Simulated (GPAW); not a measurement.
Planning a run of GPAW 26.7.0 on Cu2O (Cuprite). The input:

```python
import json
import numpy as np
from gpaw.mpi import world
from gpaw import GPAW

calc = GPAW('gs.gpw').fixed_density(kpts={'size': (6, 6, 6), 'gamma': True},
    nbands=119,
    convergence={'bands': 102},
    txt='nscf.txt')
calc.write('full.gpw', mode='all')
res = {}
kpts = calc.get_ibz_k_points()
res['kpts'] = kpts
res['eigenvalues'] = [calc.get_eigenvalues(kpt=k) for k in range(len(kpts))]
res['n_electrons'] = calc.get_number_of_electrons()

if world.rank == 0:
    with open('result.json', 'w') as f:
        json.dump(res, f, default=lambda x: x.tolist())
```

The database entry behind the starting cell differs from later determinations by our own check (0.1 to 0.3 % short, probably kX units), so it need not match the best structure at ambient conditions.

```sh
mpirun -n 4 gpaw python run.py
```

The stored states that it reads are on a 6×6×6 mesh. Symmetry: Pn-3m, No. 224, cubic system. The conventional cell has a = 4.260 Å, b = 4.260 Å, c = 4.260 Å, α = 90.00°, β = 90.00°, γ = 90.00°. Nearest to Cu lie 2 O at 1.84 Å. Nearest to O lie 4 Cu at 1.84 Å. Farther neighbours and most contacts between anions are not listed.

**Question.** How long will it take on 4 MPI ranks of AMD EPYC 7R43, shared host, and how much memory?

It took 68 s; on shared hardware allow 34 s to 2.3 min. Peak host memory was 0.96 GiB.

[Paths, hosts, dates, memory and timing lines, banners, echoed tables and standing remarks are left out of the program output.]

[Logs are printed without paths, hosts, clocks, repeated set-up lines and the standing remarks that a program may print on its own settings, such as how far it seeks lower states.]

[Runs of the session that timed out or met a known fault of the program may be left out.]

[Hosts, paths, dates, database ids (printed as entryN), source tags and the programs' standing remarks are cut or masked in the printed files.]
